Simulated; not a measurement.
# Mn2SnS4: which magnetic order is lowest, part 2 of 2

Wanted: the moments of Mn2SnS4 and the energy of each order that was tried.

Plane-wave spin-polarised DFT; first run at LDA with U = 4 eV on Mn d; each input names its own settings.

So far, largest site moment (μB): step 2 (order 1, typed as ferro ++) 4.16; step 3 (run 2 (antiferro +−)) 4.15; step 4 (run 3 (antiferro q=(1/2,0,0) +−+−)) 4.15; step 5 (order 4, typed as antiferro q=(0,1/2,0) +−+−) 4.15.

**6. Start 5: antiferro q=(1/2,1/2,0) +−+−**

Level of this step: LDA with U = 4 eV on Mn d; plane-wave spin-polarised DFT, collinear, default PAW files, self-consistent single point.

The density is converged from the given moments; the state reached depends on that start.

The shells start from the occupation matrices of the lowest run so far, in the hope that the orders share one orbital state.

The cell is doubled to 14 atoms to hold this order.

This run holds the same structure in another cell (a 6.191 → 12.381 Å, b 7.267 → 7.178 Å, α 90.0 → 104.3°, γ 90.0 → 30.4°).

File input.yaml:

```yaml
crystal:
  lattice:
    - [12.381218, 0.0, 0.0]
    - [6.190609, 3.633654, 0.0]
    - [-1.950851, 0.0, 6.507401]
  atoms:
    - { symbol: Mn, position: [0.25, 0.0, 0.5], spin: 4.5 }
    - { symbol: Mn, position: [0.75, 0.0, 0.5], spin: -4.5 }
    - { symbol: Mn, position: [0.75, 0.5, 0.5], spin: 4.5 }
    - { symbol: Mn, position: [0.25, 0.5, 0.5], spin: -4.5 }
    - { symbol: Sn, position: [0.0, 0.0, 0.0] }
    - { symbol: Sn, position: [0.5, 0.0, 0.0] }
    - { symbol: S, position: [0.1125585, 0.0, 0.698687] }
    - { symbol: S, position: [0.6125585, 0.0, 0.698687] }
    - { symbol: S, position: [0.8790555, 0.5, 0.284522] }
    - { symbol: S, position: [0.3790555, 0.5, 0.284522] }
    - { symbol: S, position: [0.3874415, 0.0, 0.301313] }
    - { symbol: S, position: [0.8874415, 0.0, 0.301313] }
    - { symbol: S, position: [0.1209445, 0.5, 0.715478] }
    - { symbol: S, position: [0.6209445, 0.5, 0.715478] }
magnetization:
  spin_polarized: true
kpoints:
  mp_grid: { grid: [4, 6, 4] }
hamiltonian:
  xc: lda
  hubbard:
    occupation_matrices:
      a0_more:
        matrix:
          - [0.9933, 0.0009, 0.0, 0.0014, 0.0]
          - [0.0009, 0.9647, 0.0, -0.0222, 0.0]
          - [0.0, 0.0, 0.9773, 0.0, 0.0148]
          - [0.0014, -0.0222, 0.0, 0.9759, 0.0]
          - [0.0, 0.0, 0.0148, 0.0, 0.9819]
      a0_less:
        matrix:
          - [0.0394, -0.0028, 0.0, -0.0058, 0.0]
          - [-0.0028, 0.1342, 0.0, 0.0702, 0.0]
          - [0.0, 0.0, 0.1166, 0.0, -0.058]
          - [-0.0058, 0.0702, 0.0, 0.0963, 0.0]
          - [0.0, 0.0, -0.058, 0.0, 0.0844]
      a1_more:
        matrix:
          - [0.9923, -0.0039, 0.0, -0.0026, 0.0]
          - [-0.0039, 0.9361, 0.0, -0.0415, 0.0]
          - [0.0, 0.0, 0.9175, 0.0, 0.0551]
          - [-0.0026, -0.0415, 0.0, 0.9634, 0.0]
          - [0.0, 0.0, 0.0551, 0.0, 0.9529]
      a1_less:
        matrix:
          - [0.0488, 0.0082, 0.0, 0.0054, 0.0]
          - [0.0082, 0.1656, 0.0, 0.0869, 0.0]
          - [0.0, 0.0, 0.1759, 0.0, -0.0914]
          - [0.0054, 0.0869, 0.0, 0.1109, 0.0]
          - [0.0, 0.0, -0.0914, 0.0, 0.1233]
    sites:
      - { site: 0, l: d, u_eff: 4.0, starting_ns: [{ spin: up, occupation_matrix: a0_more }, { spin: down, occupation_matrix: a0_less }] }
      - { site: 1, l: d, u_eff: 4.0, starting_ns: [{ spin: up, occupation_matrix: a0_less }, { spin: down, occupation_matrix: a0_more }] }
      - { site: 2, l: d, u_eff: 4.0, starting_ns: [{ spin: up, occupation_matrix: a1_more }, { spin: down, occupation_matrix: a1_less }] }
      - { site: 3, l: d, u_eff: 4.0, starting_ns: [{ spin: up, occupation_matrix: a1_less }, { spin: down, occupation_matrix: a1_more }] }
    projectors: ortho-atomic
scf:
  occupations: { method: fermi_dirac, width: 0.1 }
  lower_state_search: "off"
checkpoint:
  write: ground.run
  compress: false
  write_wavefunctions: false
  write_every: 100000
```

Started as:

```
$ dft run input.yaml --threads 4 --pin off --max-ram 8192MiB --backend cpu --events-out ev --progress --plain --runs-dir out
```

Numbers of over 12 decimals in the logs are rounded to 6 here.

Log:

```text
[...]
Crystal: 14 atoms, lattice volume = 292.762 Å³
Basis set: ecut = 420 eV, 5687 PW (Γ)
Bands: 93, of which v1, the nominal top of the filled ones, is band 68 counted from 1 (67 counted from 0)
Symmetry: 2 space group operations
[...]
k-points: 52 of 96
[...]
Starting moments: Σ|m| = 18 μB on 4 of 14 sites
[...]
Free energy (F): -34078.908252 eV
[...]
Internal energy: -34078.699270 eV  (E = F + TS)
E sigma→0 (E₀):  -34078.803761 eV
Entropy (-TS):   -0.208982 eV (-14.927 meV/atom)
Fermi energy:    7.544377 eV
[...]
--- Specified on-site occupations, and those of the state reported ---
  electrons in the specified blocks: 21.5014 specified, 21.5002 found
[...]
Occupation matrices written to <dir>
[key lines of the parts left out:]
SCF converged after 16 iterations
Magnetization: 0.0000 μB (68.0000 up, 68.0000 down)
```

Elapsed: 40 s, on 4 threads of Arm Neoverse V2, shared host; peak memory 2.5 GiB; 2.6 min of CPU time.

The run ends antiferromagnetic, with moments up to 4.17 μB, 23.5 meV an atom above the first run in free energy.

**7. Ranking**

Lowest of the starts tried; no proof of the ground state. Ranking, by row:

```csv
typed order,final state,order kept,energy over the lowest (meV an atom),energy (meV a magnetic atom),largest moment (μB),net moment (μB a cell),atoms
ferro ++,ferromagnetic,yes,0,0,4.157,8.145,7
"antiferro q=(1/2,0,0) +-+-",antiferromagnetic,yes,22.77,79.69,4.155,0,14
"antiferro q=(1/2,1/2,0) +-+-",antiferromagnetic,yes,23.46,82.11,4.167,0,14
antiferro +-,ferrimagnetic,yes,23.47,82.16,4.154,0.773,7
"antiferro q=(0,1/2,0) +-+-",antiferromagnetic,yes,25.85,90.47,4.146,0,14
```

**8. Do the couplings give these energies?**

Couplings from a run on the lowest state (constrained moments), the nearest shells, then any above a tenth of the largest J:

```
 pair  distance (Å)  mean J (meV)  range within the shell (meV)
Mn–Mn          3.59          5.81                             0
Mn–Mn          3.63          3.78                           2.2
Mn–Mn          6.19         0.824                          0.61
Mn–Mn          6.27         0.704                             0
Mn–Mn          6.79         0.929                         0.080
Mn–Mn          6.85         0.779                             0
Mn–Mn          7.18          1.88                           5.7
Mn–Mn          7.27          1.92                           2.4
Mn–Mn          7.70          1.52                         0.054
Mn–Mn          7.77         0.730                          0.73
Mn–Mn          8.43         0.943                             0
Mn–Mn          8.57         0.842                             0
Mn–Mn          8.57         0.538                          0.87
Mn–Mn         10.42         0.546                           1.0
Mn–Mn         10.64         0.428                          0.83
```

With E = −Σ J e·e over ordered pairs, summed pair by pair out to 11.04 Å, the orders cost (meV a magnetic atom):

```
                 typed order  self-consistent  from the couplings
                    ferro ++              0.0                 0.0
  antiferro q=(1/2,0,0) +-+-             79.7                67.3
antiferro q=(1/2,1/2,0) +-+-             82.1                73.6
                antiferro +-             82.2                72.4
  antiferro q=(0,1/2,0) +-+-             90.5                82.3
```

**9. Outcome**

```
lowest state found                : ferromagnetic (typed ferro ++)
largest site moment in that state : 4.16 μB
net moment a cell in that state   : 8.15 μB
next state                        : antiferromagnetic, 79.7 meV a magnetic atom higher
```

Of the runs that finished, the ferromagnetic state from the start «ferro ++» lies lowest, with moments up to 4.16 μB, 80 meV a magnetic atom below the next, an antiferromagnetic state. The moments on Mn change by no more than 1 % between the orders, so they keep their size. The couplings rank the orders otherwise than the self-consistent runs; why was not tested.

**Limits.** The k meshes of the cells are not all equivalent, which blurs small differences. Only free energies at a smearing of 0.1 eV are compared; with states at the Fermi level the differences shift at zero width. Only 5 distinct collinear end states were compared; further patterns, canted and longer-period orders are not in the ranking. The cell is a computed entry of a database, at its computed volume; whether it is the phase that this substance takes at low temperature was not checked, so the results belong to this structure alone. This state has no gap, for one spin at least. Whether the real crystal is a metal was not checked: correlation or a distortion that this level or cell lacks can open a gap in such compounds, and a U can create order in a metal.

[Logs and program files are shortened in this print: banners, set-up blocks, solver, clock and traceback lines can be left out without a mark of their own.]

[Logs are printed without paths, hosts, clocks, repeated set-up lines and the standing remarks that a program may print on its own settings, such as how far it seeks lower states.]

[Hosts, paths, dates, database ids (printed as entryN), source tags and the programs' standing remarks are cut or masked in the printed files.]

[Where a cell is said to come from a database of computed structures, the database is the Materials Project.]
